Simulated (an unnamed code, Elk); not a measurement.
# Optical response of a layer of TiTe2 (model structure), part 2 of 2

Wanted: the polarisability per area and the absorbance of a TiTe2 (model structure) sheet. The cell was made here by substitution or stacking, whether or not such a phase is known. The cell is first relaxed with the unnamed code.

Elk 11.2.3 (patched build); DFT, LDA, all-electron APW+lo, Dirac cores, scalar-relativistic bands, independent-particle optical response without local fields.

So far: The structure; Relaxation.

### 3. Ground state

First the ground state: is it a metal or has it a gap?

This step: DFT, LDA, all-electron APW+lo, Dirac cores, scalar-relativistic bands, ground state (Elk 11.2.3 (patched build)).

The cell differs from the one that the last finished run ended in (c 30.425 → 19.064 Å).

elk.in reads:

```
tasks
  0
  120

xctype
  3

nempty
  11

lorbcnd
  .true.

rgkmax
  7.0

swidth
  0.0018375

maxscl
  100

epsengy
  1e-05

sppath
  './'

avec
  6.845827439600 0.000000000000 0.000000000000
  -3.422913719800 5.928660472618 0.000000000000
  0.000000000000 0.000000000000 36.026573342922

atoms
  2
  'Te.in'
  2
  0.000000000000 0.000000000000 0.591399350300   0.000 0.000 0.000
  0.666666666667 0.333333333333 0.408600649700   0.000 0.000 0.000
  'Ti.in'
  1
  0.333333333333 0.666666666667 0.500000000000   0.000 0.000 0.000

ngridk
  10 10 1

vkloff
  0.2500 0.5000 0.0000
```

Run with:

```bash
OMP_NUM_THREADS=2 elk
```

Numbers of over 12 decimals in the logs are rounded to 6 here.

Output:

```text
┌─────────────────────────┐
│ Elk code version 11.2.3 │
└─────────────────────────┘

All units are atomic (Hartree, Bohr, etc.)

┌─────────────────────────────────────────────────┐
│ Ground-state run starting from atomic densities │
└─────────────────────────────────────────────────┘

Lattice vectors :
   6.845827440       0.000000000       0.000000000
  -3.422913720       5.928660473       0.000000000
   0.000000000       0.000000000       36.02657334

Reciprocal lattice vectors :
  0.9178123992      0.5298992358      -0.000000000
   0.000000000       1.059798472       0.000000000
   0.000000000      -0.000000000      0.1744041890

Unit cell volume      :    1462.195637
Brillouin zone volume :   0.1696422881

Muffin-tin inner radius fraction :   0.1000000000E-01

Nuclei treated as point charges

Species : 1 (Te)
 parameters loaded from : Te.in
 name : tellurium
 nuclear charge    :   -52.00000000
 electronic charge :    52.00000000
 atomic mass :    232600.5708
 muffin-tin radius :    2.600000000
 number of radial points in muffin-tin :    597
 inner part over the whole radius :   0.9992174838E-02
 number on inner part of muffin-tin    :    426
 approximate nuclear radius :   0.8944870508E-04
 number of mesh points to nuclear radius :    215
 atomic positions (lattice), magnetic fields (Cartesian) :
  1 :  -0.33333333  0.33333333  0.09139935    0.00000000  0.00000000  0.00000000
  2 :   0.33333333 -0.33333333 -0.09139935    0.00000000  0.00000000  0.00000000

Species : 2 (Ti)
 parameters loaded from : Ti.in
 name : titanium
 nuclear charge    :   -22.00000000
 electronic charge :    22.00000000
 atomic mass :    87256.20317
 muffin-tin radius :    2.400000000
 number of radial points in muffin-tin :    497
 inner part over the whole radius :   0.9985722337E-02
 number on inner part of muffin-tin    :    350
 approximate nuclear radius :   0.6805665174E-04
 number of mesh points to nuclear radius :    163
 atomic positions (lattice), magnetic fields (Cartesian) :
  1 :   0.00000000  0.00000000  0.00000000    0.00000000  0.00000000  0.00000000

Total number of atoms per unit cell :    3
Total muffin-tin volume :    205.1501891
 ratio of muffin-tin to unit cell volume :   0.1403028322

Spin treatment :
 spin-unpolarised

Number of Bravais lattice symmetries :   24
Number of crystal symmetries         :   12
Crystal has inversion symmetry
Real symmetric eigensolver will be used

k-point grid :     10    10     1
k-point offset :   0.2500000000      0.5000000000       0.000000000
k-point set is reduced with full crystal symmetry group
Total number of k-points :       55

Muffin-tin radius times maximum |G+k| :    7.000000000
 using average radius
Maximum |G+k| for APW functions       :    2.763157895
Maximum (1/2)|G+k|²                   :    3.817520776
Maximum |G| for potential and density :    12.00000000
Constant for pseudocharge density :    8
 order of it for each species :   15  15
 order of it for pair densities of each species (exact exchange by exxq0 0: 15) :   10   8
Radial integration step length :    1

G-vector grid sizes :     27    27   140
Number of G-vectors :    42635

Maximum angular momentum used for
 APW functions            :    8
 outer part of muffin-tin :    6
 inner part of muffin-tin :    2

Total nuclear charge    :   -126.0000000
Total core charge       :    82.00000000
Total valence charge    :    44.00000000
Total excess charge     :    0.000000000
Total electronic charge :    126.0000000

Effective Wigner radius, rₛ :    1.404479625

Number of empty states         :     33
Total number of valence states :     56
Total number of core states    :     82

Conduction state local-orbitals added automatically
Third-order local-orbitals added for an l without core states : F
Total number of local-orbitals :    190

Exchange-correlation functional :      3     0     0
 Perdew-Wang/Ceperley-Alder, Phys. Rev. B 45, 13244 (1992)
 gradient requirement :    0
 local density approximation (LDA)

Smearing type :    3
 Fermi-Dirac
Smearing width :   0.1837500000E-02
Effective electronic temperature (K) :    580.2366081

Mixing type :    3
 Broyden mixing, J. Phys. A: Math. Gen. 17, L317 (1984)

Kohn-Sham potential initialised from atomic data

┌──────────────────────────────┐
│ Self-consistent loop started │
└──────────────────────────────┘

┌─────────────────┐
│ Loop number : 1 │
└─────────────────┘

Energies :
 Fermi                       :    -0.119701
 sum of occupied eigenvalues :     -8786.0732756485
 electron kinetic            :      15216.785332599
 core electron kinetic       :      14812.052880334
 Coulomb                     :     -29271.207890186
 Coulomb potential           :     -23479.361964742
 nuclear-nuclear             :      2223.5022596414
 electron-nuclear            :     -39520.104654316
 Hartree                     :      8025.3945044887
 Madelung                    :     -17531.526907815
 xc potential                :     -523.49664350537
 exchange                    :     -369.54803258092
 correlation                 :     -11.803430677342
 electron entropic           :    -0.49936576230837E-03
 total energy                :     -14435.774520211

Density of states at Fermi energy :    43.89602820
 (states/Hartree/unit cell)

Estimated indirect band gap :   0.2162339881E-02
 from k-point 34 to k-point 51
Estimated direct band gap   :   0.7988608723E-02
 at k-point 51

Charges :
 core                        :    82.00000000
 valence                     :    44.00000000
 interstitial                :    5.441141290
 muffin-tins (core leakage)
  species : 1 (Te)
   atom 1                    :    49.95285123     (  0.4195961891E-03)
   atom 2                    :    49.95285123     (  0.4195961891E-03)
  species : 2 (Ti)
   atom 1                    :    20.65315625     ( -0.3536560120E-05)
 total in muffin-tins        :    120.5588587
 total calculated charge     :    125.9980037
 total charge                :    126.0000000
 error                       :   0.1996336255E-02

┌─────────────────┐
│ Loop number : 2 │
└─────────────────┘

Energies :
 Fermi                       :    -0.117324
 sum of occupied eigenvalues :     -8785.9059078858
 electron kinetic            :      15216.237647627
 core electron kinetic       :      14811.695804274
 Coulomb                     :     -29271.238934982
 Coulomb potential           :     -23480.143290909
 nuclear-nuclear             :      2223.5022596414
 electron-nuclear            :     -39519.381002919
 Hartree                     :      8024.6398082955
 Madelung                    :     -17531.167289528
 xc potential                :     -522.00026460348
 exchange                    :     -369.54168531844
 correlation                 :     -11.803069755359
 electron entropic           :    -0.49504301780099E-03
 total energy                :     -14436.346537472

Density of states at Fermi energy :    43.58431460
 (states/Hartree/unit cell)

Estimated indirect band gap :   0.2348810238E-02
 from k-point 34 to k-point 51
Estimated direct band gap   :   0.8321263601E-02
 at k-point 51

Charges :
 core                        :    82.00000000
 valence                     :    44.00000000
 interstitial                :    5.447782879
 muffin-tins (core leakage)
  species : 1 (Te)
   atom 1                    :    49.96380185     (  0.4193630728E-03)
   atom 2                    :    49.96380185     (  0.4193630728E-03)
  species : 2 (Ti)
   atom 1                    :    20.62461343     ( -0.3536560383E-05)
 total in muffin-tins        :    120.5522171
 total calculated charge     :    125.9980071
 total charge                :    126.0000000
 error                       :   0.1992934675E-02

RMS change in Kohn-Sham potential (target) :   0.1303141160     (  0.1000000000E-05)
Absolute change in total energy (target)   :   0.5720172613     (  0.1000000000E-04)

[... 14 loops left out ...]

┌──────────────────┐
│ Loop number : 17 │
└──────────────────┘

Energies :
 Fermi                       :    -0.34997526748241E-01
 sum of occupied eigenvalues :     -8778.2086430190
 electron kinetic            :      15219.853216884
 core electron kinetic       :      14812.858173188
 Coulomb                     :     -29273.130165644
 Coulomb potential           :     -23492.379707021
 nuclear-nuclear             :      2223.5022596414
 electron-nuclear            :     -39510.879560566
 Hartree                     :      8014.2471352798
 Madelung                    :     -17526.940312134
 xc potential                :     -505.68215288245
 exchange                    :     -369.57606349195
 correlation                 :     -11.801638868993
 electron entropic           :    -0.49754791725165E-03
 total energy                :     -14434.655148669

Density of states at Fermi energy :    44.50451778
 (states/Hartree/unit cell)

Estimated indirect band gap :   0.7473743470E-03
 from k-point 45 to k-point 55
Estimated direct band gap   :   0.1137181684E-01
 at k-point 51

Charges :
 core                        :    82.00000000
 valence                     :    44.00000000
 interstitial                :    5.512010127
 muffin-tins (core leakage)
  species : 1 (Te)
   atom 1                    :    50.06077097     (  0.4067591737E-03)
   atom 2                    :    50.06077097     (  0.4067591737E-03)
  species : 2 (Ti)
   atom 1                    :    20.36644793     ( -0.3536577486E-05)
 total in muffin-tins        :    120.4879899
 total calculated charge     :    125.9981158
 total charge                :    126.0000000
 error                       :   0.1884197206E-02

RMS change in Kohn-Sham potential (target) :   0.3846386728E-07 (  0.1000000000E-05)
Absolute change in total energy (target)   :   0.8258215530E-05 (  0.1000000000E-04)

Convergence targets achieved

┌──────────────────┐
│ Loop number : 18 │
└──────────────────┘

Energies :
 Fermi                       :    -0.34997549503226E-01
 sum of occupied eigenvalues :     -8778.2086454982
 electron kinetic            :      15219.853213999
 core electron kinetic       :      14812.858171326
 Coulomb                     :     -29273.130164989
 Coulomb potential           :     -23492.379705090
 nuclear-nuclear             :      2223.5022596414
 electron-nuclear            :     -39510.879561194
 Hartree                     :      8014.2471365640
 Madelung                    :     -17526.940312444
 xc potential                :     -505.68215440778
 exchange                    :     -369.57606350440
 correlation                 :     -11.801638870313
 electron entropic           :    -0.49754793900361E-03
 total energy                :     -14434.655150912

Density of states at Fermi energy :    44.50451951
 (states/Hartree/unit cell)

Estimated indirect band gap :   0.7473743394E-03
 from k-point 45 to k-point 55
Estimated direct band gap   :   0.1137181566E-01
 at k-point 51

Charges :
 core                        :    82.00000000
 valence                     :    44.00000000
 interstitial                :    5.512010080
 muffin-tins (core leakage)
  species : 1 (Te)
   atom 1                    :    50.06077095     (  0.4067591763E-03)
   atom 2                    :    50.06077095     (  0.4067591763E-03)
  species : 2 (Ti)
   atom 1                    :    20.36644803     ( -0.3536577132E-05)
 total in muffin-tins        :    120.4879899
 total calculated charge     :    125.9981158
 total charge                :    126.0000000
 error                       :   0.1884197278E-02

┌──────────────────────────────┐
│ Self-consistent loop stopped │
└──────────────────────────────┘

Warning : core states of species 1 leak from the muffin-tin :   0.4067591763E-03

Wrote STATE.OUT
```

This step gave:

```
total energy           : -14435 Ha
Fermi energy           : -0.9523 eV
DOS at the Fermi level : 1.636 states/eV/cell
```

There are states at the Fermi level within the smearing, so the occupations stay smeared and the carriers get a Drude term.

### 4. Independent particles

With the density converged, the vertical transitions are summed over the zone.

This step: DFT, LDA, all-electron APW+lo, Dirac cores, scalar-relativistic bands, independent-particle optical response without local fields (Elk 11.2.3 (patched build)).

Changes to elk.in since step 3:

```diff
@@ -1,4 +1,10 @@
 tasks
-  0
-  120
+  121
+
+optcomp
+  1 1
+  3 3
+
+intraband
+  .true.
 
@@ -17,9 +23,7 @@
 swidth
-  0.0018375
+  0.0073499
 
-maxscl
-  100
-
-epsengy
-  1e-05
+wplot
+  400 100 0
+  0.0 1.10248
```

Run with:

```bash
OMP_NUM_THREADS=2 elk
```

Output:

```text
┌─────────────────────────────────┐
│ Elk code version 11.2.3 started │
└─────────────────────────────────┘

┌────────────────────┐
│ Current task : 121 │
└────────────────────┘

Info(findsymcrys): atomic basis shift (lattice) :
  0.6666666667      0.3333333333      0.5000000000
See GEOMETRY.OUT for new atomic positions

Info(dielectric):
 dielectric tensor written to EPSILON_ij.OUT
 optical conductivity written to SIGMA_ij.OUT
 plasma frequency written to PLASMA_ij.OUT
 for components
  i = 1, j = 1
  i = 3, j = 3

┌──────────────────┐
│ Elk code stopped │
└──────────────────┘
```

Sum at mesh points, not converged in k. Absorbance of the free sheet, E ∥ x against photon energy; read off at these points:

```
photon energy (eV)  absorbance of the free sheet, E ∥ x (%)
              0.50                                     9.20
              1.00                                     4.26
              1.50                                     5.67
              2.00                                     6.95
              2.50                                     7.97
              3.00                                     9.59
              3.50                                     12.6
              4.00                                     12.3
              4.28                                     13.5
              4.50                                     12.7
              5.00                                     10.1
              5.50                                     7.28
              6.00                                     7.13
              6.50                                     9.23
              7.00                                     11.8
              7.50                                     14.1
              7.72                                     14.7
              8.00                                     14.2
              8.50                                     13.5
              9.00                                     9.98
              9.50                                     9.63
             10.00                                     7.95
             10.50                                     7.75
             11.00                                     6.81
             11.50                                     6.01
             12.00                                     6.12
             12.50                                     5.54
             13.00                                     4.68
             13.50                                     4.36
             14.00                                     3.85
             14.50                                     3.22
             15.00                                     2.67
```

The Im polarisability per area, E ∥ x has structure finer than the step of the table below, so its rows give means over 0.5 eV, whole bins alone (the curve runs from 0.3 to 15.4 eV). Peaks (eV: height): 3.52: 6.49, 7.65: 3.56.

Sum at mesh points, not converged in k. Table of Im polarisability per area, E ∥ x by photon energy; means over each step:

```
photon energy (eV)  Im polarisability per area, E ∥ x (Å)
               1.0                                   8.09
               1.5                                   6.07
               2.0                                   5.80
               2.5                                   5.53
               3.0                                   5.69
               3.5                                   6.22
               4.0                                   5.63
               4.5                                   5.08
               5.0                                   3.54
               5.5                                   2.32
               6.0                                   2.07
               6.5                                   2.46
               7.0                                   3.04
               7.5                                   3.49
               8.0                                   3.31
               8.5                                   2.84
               9.0                                   2.01
               9.5                                   1.76
              10.0                                   1.37
              10.5                                   1.25
              11.0                                   1.05
              11.5                                  0.881
              12.0                                  0.849
              12.5                                  0.737
              13.0                                  0.598
              13.5                                  0.527
              14.0                                  0.444
              14.5                                  0.359
              15.0                                  0.291
```

### 5. Summary of results

At this level (LDA, independent particles) the TiTe2 sheet is metallic or nearly so and absorbs 7.2 % of green light at normal incidence. The carriers' damping of 0.2 eV is typed, not computed; it shapes the response at the lowest energies. Spin-orbit coupling is left out although heavy atoms are present. The curves end at 15 eV, about where the summed bands run out. In the base run the cell is 19.1 Å high, and the in-plane polarisability is (ε − 1) times that height over 4π; a run in another cell uses its own height. The sum runs over mesh points 0.20 Å⁻¹ apart with no interpolation, so peaks are partly noise of the mesh, and the Drude plasma energy, a sum over the Fermi surface, isn't converged. Besides steps told in other documents, this task had 3 steps that ran out of time; those not told in a step above aren't shown.

[Machine, clock and banner lines and Python warnings are left out of the logs.]

[Logs are printed without paths, hosts, clocks, repeated set-up lines and the standing remarks that a program may print on its own settings, such as how far it seeks lower states.]

[Hosts, paths, dates, database ids (printed as entryN), source tags and the programs' standing remarks are cut or masked in the printed files.]
